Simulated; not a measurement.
# Charge state +2 of V_O (site 2) in B2O3 (Cmc2_1), part 2 of 3

How does the lattice of B2O3 (Cmc2_1) respond to V_O (site 2) at charge +2, and which states lie at the filling edge? The model is a cell of 40 host atoms with 1 O taken out.

Plane-wave PAW DFT, PBEsol and HSE06; relaxation and single points of a defect supercell at fixed charge in a uniform background.

So far: The structure; The atoms on their starting sites, PBEsol.

## Step 3: Geometry

Level of this step: plane-wave PAW DFT, PBEsol; relaxation of all atoms of a supercell at fixed charge in a uniform background.

Each atom starts 0.05 Å or so off its site in a random direction.

The input, qp2.relax/input.yaml:

```yaml
crystal:
  lattice:
    - [0.0, -4.62425029, -4.13440522]
    - [7.82613652, 0.0, -4.13440522]
    - [7.82613652, -4.62425029, 0.0]
  atoms:
    - { symbol: B, position: [0.05418, 0.378129, 0.287008] }
    - { symbol: B, position: [0.05418, 0.378129, 0.787008] }
    - { symbol: B, position: [0.55418, 0.878129, 0.287008] }
    - { symbol: B, position: [0.55418, 0.878129, 0.787008] }
    - { symbol: B, position: [0.128129, 0.80418, 0.030683] }
    - { symbol: B, position: [0.128129, 0.80418, 0.530683] }
    - { symbol: B, position: [0.628129, 0.30418, 0.030683] }
    - { symbol: B, position: [0.628129, 0.30418, 0.530683] }
    - { symbol: B, position: [0.462992, 0.469317, 0.19582] }
    - { symbol: B, position: [0.462992, 0.469317, 0.69582] }
    - { symbol: B, position: [0.962992, 0.969317, 0.19582] }
    - { symbol: B, position: [0.962992, 0.969317, 0.69582] }
    - { symbol: B, position: [0.219317, 0.212992, 0.121871] }
    - { symbol: B, position: [0.219317, 0.212992, 0.621871] }
    - { symbol: B, position: [0.719317, 0.712992, 0.121871] }
    - { symbol: B, position: [0.719317, 0.712992, 0.621871] }
    - { symbol: O, position: [0.127588, 0.372402, 0.127598] }
    - { symbol: O, position: [0.127588, 0.372402, 0.627598] }
    - { symbol: O, position: [0.627588, 0.872402, 0.127598] }
    - { symbol: O, position: [0.627588, 0.872402, 0.627598] }
    - { symbol: O, position: [0.122402, 0.877588, 0.122412] }
    - { symbol: O, position: [0.122402, 0.877588, 0.622412] }
    - { symbol: O, position: [0.622402, 0.377588, 0.122412] }
    - { symbol: O, position: [0.622402, 0.377588, 0.622412] }
    - { symbol: O, position: [0.460547, 0.120849, 0.169746] }
    - { symbol: O, position: [0.460547, 0.120849, 0.669746] }
    - { symbol: O, position: [0.960547, 0.620849, 0.169746] }
    - { symbol: O, position: [0.960547, 0.620849, 0.669746] }
    - { symbol: O, position: [0.370849, 0.710547, 0.498859] }
    - { symbol: O, position: [0.370849, 0.710547, 0.998859] }
    - { symbol: O, position: [0.870849, 0.210547, 0.498859] }
    - { symbol: O, position: [0.870849, 0.210547, 0.998859] }
    - { symbol: O, position: [0.080254, 0.001141, 0.289453] }
    - { symbol: O, position: [0.080254, 0.001141, 0.789453] }
    - { symbol: O, position: [0.580254, 0.501141, 0.289453] }
    - { symbol: O, position: [0.580254, 0.501141, 0.789453] }
    - { symbol: O, position: [0.251141, 0.330254, 0.379151] }
    - { symbol: O, position: [0.251141, 0.330254, 0.879151] }
    - { symbol: O, position: [0.751141, 0.830254, 0.379151] }
    - { symbol: O, position: [0.751141, 0.830254, 0.879151] }
  supercell: [1, 1, 1]
  defects: [{ vacancy: 28 }]
total_charge: 2
basis:
  ecutwfc: 420
  xc_grid: 2
hamiltonian:
  xc: pbesol
kpoints:
  mp_grid: { grid: [1, 1, 1] }
scf:
  occupations: { method: fixed }
  max_iter: 80
output:
  forces: true
  charged_corrections:
    epsilon: [3.12, 2.97, 3.02]
    static_epsilon: [6.32, 6.24, 6.26]
    defect_position: [0.370849, 0.710547, 0.498859]
relax:
  f_tol: 0.02
  max_steps: 60
  random_displacement: { amplitude: 0.05, seed: 27 }
checkpoint:
  write: "../qp2.relax.run"
  compress: false
  write_wavefunctions: true
  write_every: 100000
```

On the command line:

```sh
$ dft run input.yaml --threads 4 --pin off --max-ram 9420MiB --backend cpu --events-out ev --progress --plain --runs-dir out
```

Numbers of over 12 decimals in the logs are rounded to 6 here.

The log of the run:

```text
[...]
Crystal: 39 atoms, lattice volume = 299.248 Å³
Basis set: ecut = 420 eV, 5865 PW (Γ), exchange–correlation on 90×120×128 points (8 copies of the dense FFT grid, shifted against one another)
Bands: 131, of which v1, the nominal top of the filled ones, is band 92 counted from 1 (91 counted from 0)
Symmetry: 1 space group operations
k-points: 1
[...]
SCF iter   1: F=—  HF=-15387.272755 eV  |F-HF|=—  |Δ(HF+E_count)|=         —  Δρ=2.52e-2  dr2=4.75e0  ethr=1.77e-3  ⟨swp⟩=5.0  Hψ=439  notcnv=0  defer=36
[...]
SCF iter   9: F=-15385.901325 eV  HF=-15385.901323 eV  |F-HF|=2.11e-6  |Δ(HF+E_count)|=   1.35e-5  Δρ=4.48e-5  dr2=8.18e-6  ethr=5.43e-9  ⟨swp⟩=3.0  Hψ=431  notcnv=0
SCF 1 converged in 9 iterations: F = -15385.901325 eV  dr2 = 8.18e-6
[...]
relax step   1: F+E_penalty+E_count = -15385.90132487 eV  Δ(F+E_penalty+E_count) = +0.000e0 eV  max|allowed force component| = 4.573e0 eV/Å  Δτ_max = 0.0000 Å  (9 SCF iters, dr2 threshold 1.00e-5 eV, accepted)
[...]
relax step   2: F+E_penalty+E_count = -15388.99169614 eV  Δ(F+E_penalty+E_count) = -3.090e0 eV  max|allowed force component| = 3.419e0 eV/Å  Δτ_max = 0.1982 Å  (6 SCF iters, dr2 threshold 1.00e-4 eV, accepted)
relax step   3: F+E_penalty+E_count = -15390.79846037 eV  Δ(F+E_penalty+E_count) = -1.807e0 eV  max|allowed force component| = 1.908e0 eV/Å  Δτ_max = 0.1992 Å  (7 SCF iters, dr2 threshold 1.00e-4 eV, accepted)
relax step   4: F+E_penalty+E_count = -15391.03611386 eV  Δ(F+E_penalty+E_count) = -2.377e-1 eV  max|allowed force component| = 5.657e-1 eV/Å  Δτ_max = 0.2000 Å  (6 SCF iters, dr2 threshold 1.00e-4 eV, accepted)
relax step   5: F+E_penalty+E_count = -15391.11024322 eV  Δ(F+E_penalty+E_count) = -7.413e-2 eV  max|allowed force component| = 2.426e-1 eV/Å  Δτ_max = 0.1439 Å  (6 SCF iters, dr2 threshold 2.81e-5 eV, accepted)
relax step   6: F+E_penalty+E_count = -15391.11797153 eV  Δ(F+E_penalty+E_count) = -7.728e-3 eV  max|allowed force component| = 4.131e-2 eV/Å  Δτ_max = 0.0381 Å  (5 SCF iters, dr2 threshold 5.17e-6 eV, accepted)
[...]
relax step   7: F+E_penalty+E_count = -15391.11862723 eV  Δ(F+E_penalty+E_count) = -6.557e-4 eV  max|allowed force component| = 5.960e-3 eV/Å  Δτ_max = 0.0092 Å  (5 SCF iters, accepted)
NSCF: frozen V_eff on 1 k-points
the band table was solved once a step of the walk had ended and its energy, with any forces and stress, was formed, with the checks that follow a solve (769 applications of the Hamiltonian). They found nothing against the state; [...]
SCF converged after 5 iterations
Free energy (F): -15391.118627 eV
[...]
Internal energy: -15391.118627 eV  (E = F + TS)
E sigma→0 (E₀):  -15391.118627 eV
Fermi energy:    5.266129 eV
[...]
--- Forces (eV/Å), atoms counted from 1 ---
  atom   1  B      0.00053853    -0.00043743    -0.00238056
  atom   2  B      0.00045477     0.00185601     0.00331065
  atom   3  B      0.00037918    -0.00092321     0.00163062
  atom   4  B      0.00005113    -0.00207557    -0.00335368
  atom   5  B      0.00416653    -0.00084877     0.00441466
  atom   6  B      0.00006479     0.00303010    -0.00227533
  atom   7  B      0.00482820     0.00166192    -0.00199876
  atom   8  B      0.00197518    -0.00359102    -0.00120554
  atom   9  B     -0.00245567    -0.00090460     0.00032445
  atom  10  B     -0.00064305    -0.00044316     0.00535594
  atom  11  B     -0.00091896    -0.00056347     0.00036863
  atom  12  B     -0.00076273     0.00209852     0.00228053
  atom  13  B     -0.00291975     0.00117450     0.00202954
  atom  14  B      0.00200662    -0.00079996     0.00051320
  atom  15  B      0.00543960     0.00163429    -0.00596190
  atom  16  B     -0.00221007    -0.00248706     0.00102829
  atom  17  O     -0.00161214     0.00046412    -0.00060911
  atom  18  O      0.00258087    -0.00060960    -0.00077056
  atom  19  O     -0.00378365     0.00045668     0.00414404
  atom  20  O      0.00065913     0.00056646    -0.00002367
  atom  21  O     -0.00074433     0.00058729     0.00331856
  atom  22  O      0.00235013    -0.00491226     0.00143628
  atom  23  O     -0.00056742    -0.00088242     0.00246160
  atom  24  O     -0.00005059     0.00187786     0.00210209
[...]
atom  32  O     -0.00253815    -0.00056119    -0.00114041
  atom  33  O      0.00094890     0.00014105    -0.00081580
  atom  34  O     -0.00055151     0.00120207    -0.00169665
  atom  35  O     -0.00062517     0.00169664     0.00070343
  atom  36  O     -0.00220780     0.00001633    -0.00158137
  atom  37  O      0.00266576    -0.00120582    -0.00080528
  atom  38  O      0.00246331     0.00573530    -0.00329121
  atom  39  O      0.00003853    -0.00160667    -0.00001107
  max |Σ_I F_I| component: 8.95e-5 eV/Å
[...]
F Makov-Payne    = -15389.201657  (F + E_corr1; no measured alignment; for a localised charge, not one spread in a band: unchecked)
[...]
--- Band table (eV) ---
[...]
--- Relaxed structure (7 steps of the walk, 7 accepted, 0 SCFs on fresh bases) ---
  F+E_penalty+E_count = -15391.11862723 eV   max|allowed force component| = 5.960e-3 eV/Å
  atoms:
    - { symbol: B, position: [0.051065, 0.381139, 0.288308] }
    - { symbol: B, position: [0.059296, 0.376858, 0.785078] }
    - { symbol: B, position: [0.596598, 0.919245, 0.236908] }
    - { symbol: B, position: [0.552482, 0.877780, 0.785126] }
    - { symbol: B, position: [0.130092, 0.804563, 0.028581] }
    - { symbol: B, position: [0.050575, 0.829963, 0.540295] }
    - { symbol: B, position: [0.635982, 0.303364, 0.040272] }
    - { symbol: B, position: [0.626096, 0.303163, 0.523994] }
    - { symbol: B, position: [0.459172, 0.472732, 0.194768] }
    - { symbol: B, position: [0.487779, 0.398360, 0.753449] }
    - { symbol: B, position: [0.974195, 0.965111, 0.193917] }
    - { symbol: B, position: [0.958557, 0.973632, 0.700616] }
    - { symbol: B, position: [0.216780, 0.212608, 0.129582] }
    - { symbol: B, position: [0.219412, 0.215500, 0.618674] }
    - { symbol: B, position: [0.718151, 0.709274, 0.120989] }
    - { symbol: B, position: [0.709973, 0.706703, 0.622792] }
    - { symbol: O, position: [0.123522, 0.369434, 0.132616] }
    - { symbol: O, position: [0.131518, 0.373135, 0.627631] }
    - { symbol: O, position: [0.601699, 0.866504, 0.135423] }
    - { symbol: O, position: [0.632464, 0.867315, 0.626427] }
    - { symbol: O, position: [0.129458, 0.876903, 0.120639] }
    - { symbol: O, position: [0.114340, 0.876550, 0.624873] }
    - { symbol: O, position: [0.626125, 0.380016, 0.124586] }
    - { symbol: O, position: [0.615549, 0.391119, 0.608147] }
    - { symbol: O, position: [0.463959, 0.116390, 0.178731] }
    - { symbol: O, position: [0.461297, 0.121130, 0.665608] }
    - { symbol: O, position: [0.955726, 0.624785, 0.169690] }
    - { symbol: O, position: [0.955173, 0.619577, 0.670758] }
    - { symbol: O, position: [0.369831, 0.711046, 0.994051] }
    - { symbol: O, position: [0.868441, 0.211907, 0.500062] }
    - { symbol: O, position: [0.875157, 0.208382, 1.002670] }
    - { symbol: O, position: [0.083791, -0.008130, 0.297045] }
    - { symbol: O, position: [0.077366, 0.004327, 0.789407] }
    - { symbol: O, position: [0.577369, 0.503034, 0.288104] }
    - { symbol: O, position: [0.578548, 0.491597, 0.795280] }
    - { symbol: O, position: [0.248654, 0.333612, 0.377199] }
    - { symbol: O, position: [0.257487, 0.323786, 0.885377] }
    - { symbol: O, position: [0.751632, 0.822082, 0.377123] }
    - { symbol: O, position: [0.748333, 0.833095, 0.878733] }
```

Elapsed: 9.5 s, on 4 threads of Arm Neoverse V1, shared host; peak memory 0.47 GiB; 31 s of CPU time.

The steps of the relaxation:

```
step  energy less that of the first step (eV)  largest force component (eV/Å)
   1                                   0.0000                          4.5734
   2                                  -3.0904                          3.4189
   3                                  -4.8971                          1.9078
   4                                  -5.1348                          0.5657
   5                                  -5.2089                          0.2426
   6                                  -5.2166                          0.0413
   7                                  -5.2173                          0.0060
```

The atoms that moved most (Å, from the sites as typed, ahead of the random displacement, the mean shift of all atoms taken out):

```
atom      dx      dy      dz  length
  B6   0.275   0.314   0.206   0.465
 B10  -0.106  -0.381   0.183   0.436
  B3  -0.072   0.035  -0.353   0.363
 O19   0.013   0.083   0.123   0.149
  B7   0.067  -0.081  -0.037   0.111
 O24  -0.008   0.097  -0.036   0.104
 O38  -0.082   0.007   0.024   0.086
 B16  -0.044   0.039   0.057   0.081
```

Final coordinates:

```xyz
39
Lattice="0.0000 -4.6243 -4.1344 7.8261 0.0000 -4.1344 7.8261 -4.6243 0.0000" Properties=species:S:1:pos:R:3 pbc="T T T"
B     5.2392   -1.5693   -1.7869
B     9.0935   -3.9046   -1.8032
B     9.0482   -3.8543   -6.2671
B    13.0141   -6.1854   -5.9133
B     6.5203   -0.7337   -3.8642
B    10.7238   -2.7323   -3.6405
B     2.6893   -3.1272   -3.8836
B     6.4734   -5.3183   -3.8419
B     5.2239   -3.0240   -3.8529
B     9.0142   -5.7397   -3.6637
B     9.0707   -5.4016   -8.0179
B    13.1029   -7.6724   -7.9885
B     2.6780   -1.6017   -1.7753
B     6.5284   -3.8755   -1.7981
B     6.4978   -3.8804   -5.9016
B    10.4048   -6.1630   -5.8571
O     3.9291   -1.1844   -2.0381
O     7.8321   -3.5105   -2.0864
O     7.8412   -3.4086   -6.0701
O    11.6902   -5.8214   -6.2007
O     7.8069   -1.1565   -4.1607
O    11.7503   -3.4183   -4.0967
O     3.9491   -3.4715   -4.1598
O     7.8204   -5.6587   -4.1620
O     2.3097   -2.9720   -2.3994
O     6.1571   -5.2111   -2.4080
O     6.2177   -5.2042   -6.5345
O    10.0983   -7.5187   -6.5107
O    13.3443   -6.3069   -4.4688
O     5.5720   -6.3283   -4.4666
O     9.4779   -8.6835   -4.4798
O     2.2611   -1.7611   -0.3128
O     6.2119   -4.0082   -0.3378
O     6.1916   -4.0022   -4.4668
O    10.0713   -6.3529   -4.4244
O     5.5629   -2.8941   -2.4073
O     9.4631   -5.2849   -2.4032
O     9.3851   -5.2196   -6.5064
O    13.3970   -7.5240   -6.5383
```

The largest force component ends at 0.0060 eV/Å, within the tolerance of 0.02 eV/Å. The energy fell by 5.22 eV, counted from the randomly displaced start.

Neighbours of the ideal centre at the end:

```
atom  distance (Å)
  B3         1.851
 B10         1.951
  B6         1.984
 O24         2.341
 O32         2.345
 O19         2.360
 O38         2.363
 O22         2.393
 O35         2.409
 O25         2.410
 O37         2.423
```

## Step 4: Single point

The energy is taken again at one point at (¼, ¼, ¼), on the same structure. This run also reports how far each state near the gap is spread.

The sampling is now one point at (¼, ¼, ¼).

The input, qp2.quarter/input.yaml:

```yaml
crystal:
  checkpoint: "../qp2.relax.run"
  host: checkpoint
total_charge: 2
basis:
  ecutwfc: 420
  xc_grid: 2
hamiltonian:
  xc: pbesol
kpoints:
  mp_grid: { grid: [1, 1, 1], shift: [0.25, 0.25, 0.25] }
scf:
  occupations: { method: fixed }
  max_iter: 80
output:
  forces: true
  charged_corrections:
    epsilon: [3.12, 2.97, 3.02]
    static_epsilon: [6.32, 6.24, 6.26]
    defect_position: [0.370849, 0.710547, 0.498859]
  eigenvalues: true
  eigenstates: { localisation: true }
  populations: true
checkpoint:
  read: "../qp2.relax.run"
  write: "../qp2.quarter.run"
  compress: false
  write_wavefunctions: false
  write_every: 100000
```

The log of the run:

```text
[...]
crystal.checkpoint: the structure is that of <dir>, a `relax` run, at its step 7: its result, under pbesol at a charge of 2 e; 39 atoms read, 0 with a starting moment; crystal.structure_sha256 for this input is
[...]
Crystal: 39 atoms, lattice volume = 299.248 Å³
Basis set: ecut = 420 eV, 5865 PW (Γ), exchange–correlation on 90×120×128 points (8 copies of the dense FFT grid, shifted against one another)
Bands: 131, of which v1, the nominal top of the filled ones, is band 92 counted from 1 (91 counted from 0)
Symmetry: 1 space group operations
[...]
k-points: 1
[...]
iter 1 solved again at ethr=2.65e-6 eV; its pass at ethr=3.10e-3 eV (dr2=4.88e-3 eV) is discarded
[...]
SCF iter   7: F=-15391.405514 eV  HF=-15391.405514 eV  |F-HF|=1.62e-8  |Δ(HF+E_count)|=   1.38e-7  Δρ=4.08e-6  dr2=3.83e-8  ethr=5.43e-11  ⟨swp⟩=18.0  Hψ=809  notcnv=0
[...]
atom  24  O      0.01454319    -0.01686364    -0.01639846
  atom  25  O      0.00581410    -0.03981951    -0.06638548
  [... 6 atoms left out ...]
  atom  32  O     -0.01980777    -0.08618251    -0.06727098
  [... 2 atoms left out ...]
  atom  35  O     -0.02966252    -0.05256432     0.00501181
  [... 2 atoms left out ...]
  atom  38  O      0.07768777    -0.10596053    -0.00340412
  [... 1 atom left out ...]
  max |Σ_I F_I| component: 8.91e-5 eV/Å
[...]
--- Band table (eV) ---
[...]
--- Löwdin populations: 39 sites ---
  site symbol       q [e]
     0      B      2.3728
     1      B      2.3639
     2      B      2.3349
  [... 2 atoms left out ...]
     5      B      2.3057
  [... 3 atoms left out ...]
     9      B      2.3219
  [... 8 atoms left out ...]
    18      O      6.2980
  [... 2 atoms left out ...]
    21      O      6.3396
  [... 1 atom left out ...]
    23      O      6.2996
    24      O      6.2788
  [... 6 atoms left out ...]
    31      O      6.2456
  [... 2 atoms left out ...]
    34      O      6.2756
  [... 2 atoms left out ...]
    37      O      6.2788
  [... 1 atom left out ...]
  spilling = 0.007367 (of n_electrons = 184.000000)
[key lines of the parts left out:]
SCF converged after 7 iterations
Free energy (F): -15391.405514 eV
Fermi energy:    5.315908 eV
```

The job ended after 4.2 s (4 threads; peak memory 0.54 GiB).

Under PBEsol at one point at (¼, ¼, ¼) the largest force component on this structure is 0.14 eV/Å, so it isn't at rest in these settings.

From eigenstates.tsv, first k-point; energies on the run's zero. The participation number counts the atoms that a state is spread over, of 39; bands count from 0.

```
spin  band  energy (eV)  occupation  participation  largest share on  share
both    86        4.901        2.00            7.3               O23   0.32
both    87        5.018        2.00           12.4               O18   0.18
both    88        5.077        2.00           11.0               O18   0.18
both    89        5.160        2.00           10.1               O21   0.20
both    90        5.220        2.00           13.7               O21   0.16
both    91        5.316        2.00           10.8               O18   0.21
both    92       10.509        0.00            8.7                B3   0.25
both    93       11.977        0.00            6.5               B10   0.31
both    94       12.007        0.00            5.4                B6   0.39
both    95       13.118        0.00           18.8                B3   0.13
both    96       14.274        0.00           22.6               B16   0.12
```

Under PBEsol at one point at (¼, ¼, ¼), the highest filled state is spread over 11 of 39 atoms, and the lowest empty one, 5.19 eV above it, is spread over 9 of 39 atoms.

Löwdin populations of the atoms near the centre, and their excess over far atoms of the same element, which can also hold differences between inequivalent host sites (the log counts sites from 0):

```
atom  distance from the centre (Å)  electrons  excess
  B3                          1.85      2.335  -0.037
 B10                          1.95      2.322  -0.050
  B6                          1.98      2.306  -0.066
 O24                          2.34      6.300  -0.009
 O32                          2.34      6.246  -0.063
 O19                          2.36      6.298  -0.010
 O38                          2.36      6.279  -0.029
 O22                          2.39      6.340   0.031
```

(Continued in part 3 of 3.)

[Logs are printed without paths, hosts, clocks, repeated set-up lines and the standing remarks that a program may print on its own settings, such as how far it seeks lower states.]

[Hosts, paths, dates, database ids (printed as entryN), source tags and the programs' standing remarks are cut or masked in the printed files.]

[A defect's name tells the site on which it was built; relaxed atoms can leave that site.]

[For some hosts the program warned that the k-mesh of the response run may be too coarse for force constants and the static dielectric constant; such warnings are not shown here.]
